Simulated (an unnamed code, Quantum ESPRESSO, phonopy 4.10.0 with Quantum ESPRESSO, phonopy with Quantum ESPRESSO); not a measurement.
# TlI (Pm-3m): converging finite-displacement phonons, part 2 of 2

Wanted: convergence of finite-displacement phonons of TlI (Pm-3m).

Quantum ESPRESSO 7.5; DFT LDA, plane waves, GBRV ultrasoft pseudopotentials (first level; the others are named where they enter).

So far, highest optical zone-centre mode (no LO-TO term) (cm⁻¹): step 5 (force constants by phonopy, shift 0.02 Å) 38.5; step 7 (displacement 0.001 Å) 38.0.

The database entry behind the starting cell differs from later determinations by our own check (0.1 to 0.3 % short, probably kX units), so it need not match the best structure at ambient conditions.

### 10. From forces to phonons, shift 0.005 Å

The input, phonons.py:

```python
import numpy as np
import phonopy

ph = phonopy.load('phonopy_disp.yaml', produce_fc=False, is_nac=False)
f = np.load('forces.npy')
ph.forces = f - f.mean(axis=1, keepdims=True)
ph.produce_force_constants()
ph.symmetrize_force_constants()
ph.run_qpoints([[0, 0, 0]])
print('THz', np.round(ph.qpoints.frequencies[0], 3))
ph.set_irreps([0, 0, 0], degeneracy_tolerance=0.05)
ph.show_irreps()
```

On the command line:

```
> python phonons.py
```

Log:

```text
THz [0.    0.    0.    1.147 1.147 1.147]

-------------------------------
  Irreducible representations
-------------------------------
q-point: [0. 0. 0.]
Point group: m-3m
Point group at q-point: m-3m

Original rotation matrices:

     1         2         3         4         5         6
 --------  --------  --------  --------  --------  --------
  1  0  0  -1  0  0   0 -1  0   0  1  0  -1  0  0   1  0  0
  0  1  0   0 -1  0   1  0  0  -1  0  0   0 -1  0   0  1  0
  0  0  1   0  0 -1   0  0  1   0  0 -1   0  0  1   0  0 -1

     7         8         9        10        11        12
 --------  --------  --------  --------  --------  --------
[...]
13        14        15        16        17        18
 --------  --------  --------  --------  --------  --------
[...]
37        38        39        40        41        42
[...]
43        44        45        46        47        48
[...]
Transformation matrix:

 1.000  0.000  0.000
 0.000  1.000  0.000
 0.000  0.000  1.000

Rotation matrices after transformation matrix:

[...]
C4        S4       C4^2       sgh       C2        sgd
[...]
C4^2       sgh       C2        sgd       C3        S6
[...]
C2        sgd       C3        S6        C4        S4
[...]
C3        S6        C2        sgd       C3        S6
[...]
C4        S4        C3        S6        C4        S4
[...]
C3        S6        C2        sgd       C3        S6
 --------  --------  --------  --------  --------  --------
[...]
C2        sgd       C3        S6        C4        S4
 --------  --------  --------  --------  --------  --------
[...]
0  0 -1   0  0  1   0  0 -1   0  0  1   0  0 -1   0  0  1
  0 -1  0   0  1  0  -1  0  0   1  0  0   0  1  0   0 -1  0

Character table:

  1 (  -0.000): T1u
    ( 3,   0.0) ( 3, 180.0) ( 1,   0.0) ( 1, 180.0) ( 1, 180.0) ( 1,   0.0)
    ( 1,   0.0) ( 1, 180.0) ( 1, 180.0) ( 1,   0.0) ( 1, 180.0) ( 1,   0.0)
    ( 1, 180.0) ( 1,   0.0) ( 1, 180.0) ( 1,   0.0) ( 0,   0.0) ( 0,   0.0)
[...]
4 (   1.147): T1u
[...]
( 0,   0.0) ( 0,   0.0) ( 1, 180.0) ( 1,   0.0) ( 0,   0.0) ( 0,   0.0)
    ( 1, 180.0) ( 1,   0.0) ( 0,   0.0) ( 0,   0.0) ( 1,   0.0) ( 1, 180.0)
```

The highest optical mode goes from 38.5 cm⁻¹ in the first run to 38.2 cm⁻¹ in the same cell.

### 11. Side by side: Quantum ESPRESSO LDA GBRV ultrasoft 40 (own cell), shift 0.02 A and Quantum ESPRESSO LDA GBRV ultrasoft 40, shift 0.005 A

Modes are paired by rank here, not by symmetry.

Numbers from this step:

```yaml
root_mean_square_difference: 0.28 cm⁻¹
largest_difference: 0.28 cm⁻¹
```

Mode numbers are those of the first run; the acoustic modes at Γ are left out. Frequencies side by side, by row:

| q (reciprocal lattice) | mode | Quantum ESPRESSO LDA GBRV ultrasoft 40 (own cell), shift 0.02 A (cm⁻¹) | Quantum ESPRESSO LDA GBRV ultrasoft 40, shift 0.005 A (cm⁻¹) |
| --- | --- | --- | --- |
| 0 0 0 | 4 | 38.53 | 38.25 |
| 0 0 0 | 5 | 38.53 | 38.25 |
| 0 0 0 | 6 | 38.53 | 38.25 |

The largest difference on the solved modes is 0.28 cm⁻¹, 0.73 % of the first level's highest frequency.

### 12. Displaced cells, shift 0.05 Å

The input, forces.py:

```python
import os
import numpy as np
from ase.io import read, write
from ase.calculators.espresso import Espresso, EspressoProfile
from glob import glob

def calculator(label):
    return Espresso(profile=EspressoProfile(command='mpirun -n 2 pw.x -nk 2', pseudo_dir=os.path.abspath('pseudo')), directory=label,
                    pseudopotentials={'Tl': 'Tl.upf', 'I': 'I.upf'}, kpts=(6, 6, 6),
                    input_data=dict(ecutwfc=40.0, ecutrho=240.0, occupations='smearing', smearing='gaussian', degauss=0.002, conv_thr=1e-10,
                                    mixing_beta=0.7, electron_maxstep=200, tprnfor=True, tstress=False))

forces = []
for name in sorted(glob('POSCAR-*')):
    atoms = read(name, format='vasp')
    atoms.calc = calculator(name.replace('POSCAR', 'disp'))
    forces.append(atoms.get_forces())
    print(name, 'energy', round(atoms.get_potential_energy(), 6), 'eV  largest force', round(float(abs(forces[-1]).max()), 5), 'eV/A', flush=True)
np.save('forces.npy', np.array(forces))
```

The input, POSCAR:

```
Tl I 
 1.0000000000000000
     4.0553295000000009    0.0000000000000000    0.0000000000000000
     0.0000000000000000    4.0553295000000009    0.0000000000000000
     0.0000000000000000    0.0000000000000000    4.0553295000000009
 Tl  I  
   1   1
Direct
  0.0000000000000000  0.0000000000000000  0.0000000000000000
  0.5000000000000000  0.5000000000000000  0.5000000000000000
```

The input, displace.py:

```python
import phonopy
from phonopy.interface.calculator import read_crystal_structure, write_supercells_with_displacements

cell, info = read_crystal_structure('POSCAR', interface_mode='vasp')
ph = phonopy.Phonopy(cell, supercell_matrix=[1, 1, 1], primitive_matrix='P')
ph.generate_displacements(distance=0.05)
write_supercells_with_displacements('vasp', ph.supercell, ph.supercells_with_displacements)
ph.save('phonopy_disp.yaml')
print(len(ph.supercells_with_displacements), 'displaced supercells of', len(ph.supercell), 'atoms')
```

On the command line:

```
> python displace.py
> python forces.py
```

Log:

```text
POSCAR-001 energy -2852.254847 eV  largest force 0.02171 eV/A
POSCAR-002 energy -2852.25479 eV  largest force 0.02169 eV/A
```

The largest force component is 0.022 eV/Å.

### 13. From forces to phonons, shift 0.05 Å

phonons.py is that of step 10.

On the command line:

```
> python phonons.py
```

Log:

```text
THz [0.    0.    0.    1.164 1.164 1.164]

-------------------------------
  Irreducible representations
-------------------------------
q-point: [0. 0. 0.]
Point group: m-3m
Point group at q-point: m-3m

Original rotation matrices:

     1         2         3         4         5         6
 --------  --------  --------  --------  --------  --------
  1  0  0  -1  0  0   0 -1  0   0  1  0  -1  0  0   1  0  0
  0  1  0   0 -1  0   1  0  0  -1  0  0   0 -1  0   0  1  0
  0  0  1   0  0 -1   0  0  1   0  0 -1   0  0  1   0  0 -1

     7         8         9        10        11        12
 --------  --------  --------  --------  --------  --------
[...]
13        14        15        16        17        18
 --------  --------  --------  --------  --------  --------
[...]
37        38        39        40        41        42
[...]
43        44        45        46        47        48
[...]
Transformation matrix:

 1.000  0.000  0.000
 0.000  1.000  0.000
 0.000  0.000  1.000

Rotation matrices after transformation matrix:

[...]
C4        S4       C4^2       sgh       C2        sgd
[...]
C4^2       sgh       C2        sgd       C3        S6
[...]
C2        sgd       C3        S6        C4        S4
[...]
C3        S6        C2        sgd       C3        S6
[...]
C4        S4        C3        S6        C4        S4
[...]
C3        S6        C2        sgd       C3        S6
 --------  --------  --------  --------  --------  --------
[...]
C2        sgd       C3        S6        C4        S4
 --------  --------  --------  --------  --------  --------
[...]
0  0 -1   0  0  1   0  0 -1   0  0  1   0  0 -1   0  0  1
  0 -1  0   0  1  0  -1  0  0   1  0  0   0  1  0   0 -1  0

Character table:

  1 (  -0.000): T1u
    ( 3,   0.0) ( 3, 180.0) ( 1,   0.0) ( 1, 180.0) ( 1, 180.0) ( 1,   0.0)
    ( 1,   0.0) ( 1, 180.0) ( 1, 180.0) ( 1,   0.0) ( 1, 180.0) ( 1,   0.0)
    ( 1, 180.0) ( 1,   0.0) ( 1, 180.0) ( 1,   0.0) ( 0,   0.0) ( 0,   0.0)
[...]
4 (   1.164): T1u
[...]
( 0,   0.0) ( 0,   0.0) ( 1, 180.0) ( 1,   0.0) ( 0,   0.0) ( 0,   0.0)
    ( 1, 180.0) ( 1,   0.0) ( 0,   0.0) ( 0,   0.0) ( 1,   0.0) ( 1, 180.0)
```

The highest optical mode goes from 38.5 cm⁻¹ in the first run to 38.8 cm⁻¹ in the same cell.

### 14. The two compared: Quantum ESPRESSO LDA GBRV ultrasoft 40 (own cell), shift 0.02 A and Quantum ESPRESSO LDA GBRV ultrasoft 40, shift 0.05 A

Modes are paired by rank here, not by symmetry.

Numbers from this step:

```
root-mean-square difference : 0.29 cm⁻¹
largest difference          : 0.29 cm⁻¹
```

Mode numbers are those of the first run; the acoustic modes at Γ are left out. Frequencies side by side, by row:

| q (reciprocal lattice) | mode | Quantum ESPRESSO LDA GBRV ultrasoft 40 (own cell), shift 0.02 A (cm⁻¹) | Quantum ESPRESSO LDA GBRV ultrasoft 40, shift 0.05 A (cm⁻¹) |
| --- | --- | --- | --- |
| 0 0 0 | 4 | 38.53 | 38.82 |
| 0 0 0 | 5 | 38.53 | 38.82 |
| 0 0 0 | 6 | 38.53 | 38.82 |

The largest difference on the solved modes is 0.29 cm⁻¹, 0.75 % of the first level's highest frequency.

### 15. Forces on displaced atoms, shift 0.1 Å

forces.py is that of step 12.

POSCAR is that of step 12.

displace.py, as its differences from that of step 12:

```diff
@@ -5,3 +5,3 @@
 ph = phonopy.Phonopy(cell, supercell_matrix=[1, 1, 1], primitive_matrix='P')
-ph.generate_displacements(distance=0.05)
+ph.generate_displacements(distance=0.1)
 write_supercells_with_displacements('vasp', ph.supercell, ph.supercells_with_displacements)
```

On the command line:

```
> python displace.py
> python forces.py
```

Log:

```text
POSCAR-001 energy -2852.253156 eV  largest force 0.04498 eV/A
POSCAR-002 energy -2852.253156 eV  largest force 0.04496 eV/A
```

The largest force component is 0.045 eV/Å.

### 16. From forces to phonons, shift 0.1 Å

phonons.py is that of step 13.

On the command line:

```
> python phonons.py
```

Log:

```text
THz [-0.     0.     0.     1.185  1.185  1.185]

-------------------------------
  Irreducible representations
-------------------------------
q-point: [0. 0. 0.]
Point group: m-3m
Point group at q-point: m-3m

Original rotation matrices:

     1         2         3         4         5         6
 --------  --------  --------  --------  --------  --------
  1  0  0  -1  0  0   0 -1  0   0  1  0  -1  0  0   1  0  0
  0  1  0   0 -1  0   1  0  0  -1  0  0   0 -1  0   0  1  0
  0  0  1   0  0 -1   0  0  1   0  0 -1   0  0  1   0  0 -1

     7         8         9        10        11        12
 --------  --------  --------  --------  --------  --------
[...]
13        14        15        16        17        18
 --------  --------  --------  --------  --------  --------
[...]
37        38        39        40        41        42
[...]
43        44        45        46        47        48
[...]
Transformation matrix:

 1.000  0.000  0.000
 0.000  1.000  0.000
 0.000  0.000  1.000

[...]
C4        S4       C4^2       sgh       C2        sgd
[...]
C4^2       sgh       C2        sgd       C3        S6
[...]
C2        sgd       C3        S6        C4        S4
[...]
C3        S6        C2        sgd       C3        S6
[...]
C4        S4        C3        S6        C4        S4
[...]
C3        S6        C2        sgd       C3        S6
 --------  --------  --------  --------  --------  --------
[...]
C2        sgd       C3        S6        C4        S4
 --------  --------  --------  --------  --------  --------
[...]
0  0 -1   0  0  1   0  0 -1   0  0  1   0  0 -1   0  0  1
  0 -1  0   0  1  0  -1  0  0   1  0  0   0  1  0   0 -1  0

Character table:

  1 (  -0.000): T1u
    ( 3,   0.0) ( 3, 180.0) ( 1,   0.0) ( 1, 180.0) ( 1, 180.0) ( 1,   0.0)
    ( 1,   0.0) ( 1, 180.0) ( 1, 180.0) ( 1,   0.0) ( 1, 180.0) ( 1,   0.0)
    ( 1, 180.0) ( 1,   0.0) ( 1, 180.0) ( 1,   0.0) ( 0,   0.0) ( 0,   0.0)
[...]
4 (   1.185): T1u
[...]
( 0,   0.0) ( 0,   0.0) ( 1, 180.0) ( 1,   0.0) ( 0,   0.0) ( 0,   0.0)
    ( 1, 180.0) ( 1,   0.0) ( 0,   0.0) ( 0,   0.0) ( 1,   0.0) ( 1, 180.0)
```

The highest optical mode goes from 38.5 cm⁻¹ in the first run to 39.5 cm⁻¹ in the same cell.

### 17. The two compared: Quantum ESPRESSO LDA GBRV ultrasoft 40 (own cell), shift 0.02 A and Quantum ESPRESSO LDA GBRV ultrasoft 40, shift 0.1 A

Modes are paired by rank here, not by symmetry.

Worked out from the results:

```
root-mean-square difference : 0.99 cm⁻¹
largest difference          : 0.99 cm⁻¹
```

Mode numbers are those of the first run; the acoustic modes at Γ are left out. Frequencies side by side, by row:

| q (reciprocal lattice) | mode | Quantum ESPRESSO LDA GBRV ultrasoft 40 (own cell), shift 0.02 A (cm⁻¹) | Quantum ESPRESSO LDA GBRV ultrasoft 40, shift 0.1 A (cm⁻¹) |
| --- | --- | --- | --- |
| 0 0 0 | 4 | 38.53 | 39.52 |
| 0 0 0 | 5 | 38.53 | 39.52 |
| 0 0 0 | 6 | 38.53 | 39.52 |

The largest difference on the solved modes is 0.99 cm⁻¹, 2.6 % of the first level's highest frequency.

### 18. Displaced cells, shift 0.2 Å

forces.py is that of step 15.

POSCAR is that of step 15.

displace.py, as its differences from that of step 15:

```diff
@@ -5,3 +5,3 @@
 ph = phonopy.Phonopy(cell, supercell_matrix=[1, 1, 1], primitive_matrix='P')
-ph.generate_displacements(distance=0.1)
+ph.generate_displacements(distance=0.2)
 write_supercells_with_displacements('vasp', ph.supercell, ph.supercells_with_displacements)
```

On the command line:

```
> python displace.py
> python forces.py
```

Log:

```text
POSCAR-001 energy -2852.245971 eV  largest force 0.10167 eV/A
POSCAR-002 energy -2852.245977 eV  largest force 0.10153 eV/A
```

The largest force component is 0.10 eV/Å.

### 19. Force constants by phonopy, shift 0.2 Å

phonons.py is that of step 16.

On the command line:

```
> python phonons.py
```

Log:

```text
THz [-0.    -0.     0.     1.259  1.259  1.259]

-------------------------------
  Irreducible representations
-------------------------------
q-point: [0. 0. 0.]
Point group: m-3m
Point group at q-point: m-3m

Original rotation matrices:

     1         2         3         4         5         6
 --------  --------  --------  --------  --------  --------
  1  0  0  -1  0  0   0 -1  0   0  1  0  -1  0  0   1  0  0
  0  1  0   0 -1  0   1  0  0  -1  0  0   0 -1  0   0  1  0
  0  0  1   0  0 -1   0  0  1   0  0 -1   0  0  1   0  0 -1

     7         8         9        10        11        12
 --------  --------  --------  --------  --------  --------
[...]
13        14        15        16        17        18
 --------  --------  --------  --------  --------  --------
[...]
37        38        39        40        41        42
[...]
43        44        45        46        47        48
[...]
Transformation matrix:

 1.000  0.000  0.000
 0.000  1.000  0.000
 0.000  0.000  1.000

[...]
C4        S4       C4^2       sgh       C2        sgd
[...]
C4^2       sgh       C2        sgd       C3        S6
[...]
C2        sgd       C3        S6        C4        S4
[...]
C3        S6        C2        sgd       C3        S6
[...]
C4        S4        C3        S6        C4        S4
[...]
C3        S6        C2        sgd       C3        S6
 --------  --------  --------  --------  --------  --------
[...]
C2        sgd       C3        S6        C4        S4
 --------  --------  --------  --------  --------  --------
[...]
0  0 -1   0  0  1   0  0 -1   0  0  1   0  0 -1   0  0  1
  0 -1  0   0  1  0  -1  0  0   1  0  0   0  1  0   0 -1  0

Character table:

  1 (  -0.000): T1u
    ( 3,   0.0) ( 3, 180.0) ( 1,   0.0) ( 1, 180.0) ( 1, 180.0) ( 1,   0.0)
    ( 1,   0.0) ( 1, 180.0) ( 1, 180.0) ( 1,   0.0) ( 1, 180.0) ( 1,   0.0)
    ( 1, 180.0) ( 1,   0.0) ( 1, 180.0) ( 1,   0.0) ( 0,   0.0) ( 0,   0.0)
[...]
4 (   1.259): T1u
[...]
( 0,   0.0) ( 0,   0.0) ( 1, 180.0) ( 1,   0.0) ( 0,   0.0) ( 0,   0.0)
    ( 1, 180.0) ( 1,   0.0) ( 0,   0.0) ( 0,   0.0) ( 1,   0.0) ( 1, 180.0)
```

The highest optical mode goes from 39 cm⁻¹ in the first run to 42 cm⁻¹ in the same cell.

### 20. The two compared: Quantum ESPRESSO LDA GBRV ultrasoft 40 (own cell), shift 0.02 A and Quantum ESPRESSO LDA GBRV ultrasoft 40, shift 0.2 A

Numbers from this step:

| Quantity | Value |
| --- | --- |
| root-mean-square difference | 3.5 cm⁻¹ |
| largest difference | 3.5 cm⁻¹ |

Optical modes, paired by symmetry label. Frequencies side by side, by row:

| q (reciprocal lattice) | mode | Quantum ESPRESSO LDA GBRV ultrasoft 40 (own cell), shift 0.02 A (cm⁻¹) | Quantum ESPRESSO LDA GBRV ultrasoft 40, shift 0.2 A (cm⁻¹) |
| --- | --- | --- | --- |
| 0 0 0 | 4 | 38.5 | 42 |
| 0 0 0 | 5 | 38.5 | 42 |
| 0 0 0 | 6 | 38.5 | 42 |

The largest difference on the solved modes is 3.5 cm⁻¹, 9.1 % of the first level's highest frequency, on a mode that goes from 38 to 42 cm⁻¹.

### 21. The ladder

Results are set side by side.

Optical modes at the zone centre, no LO-TO term. Levels:

| level | volume (Å³/atom) | highest (cm⁻¹) | median (cm⁻¹) | lowest optical (cm⁻¹) | imaginary modes |
| --- | --- | --- | --- | --- | --- |
| Quantum ESPRESSO LDA GBRV ultrasoft 40 (own cell), shift 0.02 A | 33.35 | 38.5 | 38.5 | 38.5 | 0 |
| Quantum ESPRESSO LDA GBRV ultrasoft 40, shift 0.001 A | 33.35 | 38 | 38 | 38 | 0 |
| Quantum ESPRESSO LDA GBRV ultrasoft 40, shift 0.005 A | 33.35 | 38.2 | 38.2 | 38.2 | 0 |
| Quantum ESPRESSO LDA GBRV ultrasoft 40, shift 0.05 A | 33.35 | 38.8 | 38.8 | 38.8 | 0 |
| Quantum ESPRESSO LDA GBRV ultrasoft 40, shift 0.1 A | 33.35 | 39.5 | 39.5 | 39.5 | 0 |
| Quantum ESPRESSO LDA GBRV ultrasoft 40, shift 0.2 A | 33.35 | 42 | 42 | 42 | 0 |

The highest mode spans 38.0 to 42.0 cm⁻¹ over the rows.

### 22. What came out

| Quantity | Value |
| --- | --- |
| space group after relaxation | Pm-3m |
| highest and lowest optical mode, Quantum ESPRESSO LDA GBRV ultrasoft 40 (own cell), shift 0.02 A | 38 and 38 cm⁻¹ |
| highest and lowest optical mode, Quantum ESPRESSO LDA GBRV ultrasoft 40, shift 0.001 A | 38 and 38 cm⁻¹ |
| highest and lowest optical mode, Quantum ESPRESSO LDA GBRV ultrasoft 40, shift 0.005 A | 38 and 38 cm⁻¹ |
| highest and lowest optical mode, Quantum ESPRESSO LDA GBRV ultrasoft 40, shift 0.05 A | 39 and 39 cm⁻¹ |
| highest and lowest optical mode, Quantum ESPRESSO LDA GBRV ultrasoft 40, shift 0.1 A | 40 and 40 cm⁻¹ |
| highest and lowest optical mode, Quantum ESPRESSO LDA GBRV ultrasoft 40, shift 0.2 A | 42 and 42 cm⁻¹ |
| highest optical zone-centre mode (no LO-TO term) (first level) | 38.5 cm⁻¹ |

Of the settings tried, shift 0.001 Å, shift 0.005 Å, shift 0.05 Å and shift 0.1 Å hold all modes within 1 cm⁻¹ of the first run, whose highest mode lies at 39 cm⁻¹. With Quantum ESPRESSO LDA the optical modes of TlI at the zone centre lie at 39 cm⁻¹, so it is stable at Γ. Without the LO-TO term the highest polar mode is the transverse one. The rows at large shifts hold anharmonic terms. No row of the table has an imaginary mode at the zone centre; other wavevectors were not solved. Against the first run, shift 0.005 Å comes nearest (0.3 cm⁻¹ at most) and shift 0.2 Å is farthest (3.5 cm⁻¹). The first run is the reference of this series, not a converged limit; all members share its relaxed cell. Only the limit of small shifts gives harmonic frequencies; anharmonic terms grow as the square of the shift, soonest in soft modes. Linewidths and thermal expansion are left out. Spin-orbit coupling is left out, which can matter for the heavy elements here.

[Host names and launcher messages were left out of these logs when they were recorded.]

[Logs are printed without paths, hosts, clocks, repeated set-up lines and the standing remarks that a program may print on its own settings, such as how far it seeks lower states.]

[Hosts, paths, dates, database ids (printed as entryN), source tags and the programs' standing remarks are cut or masked in the printed files.]
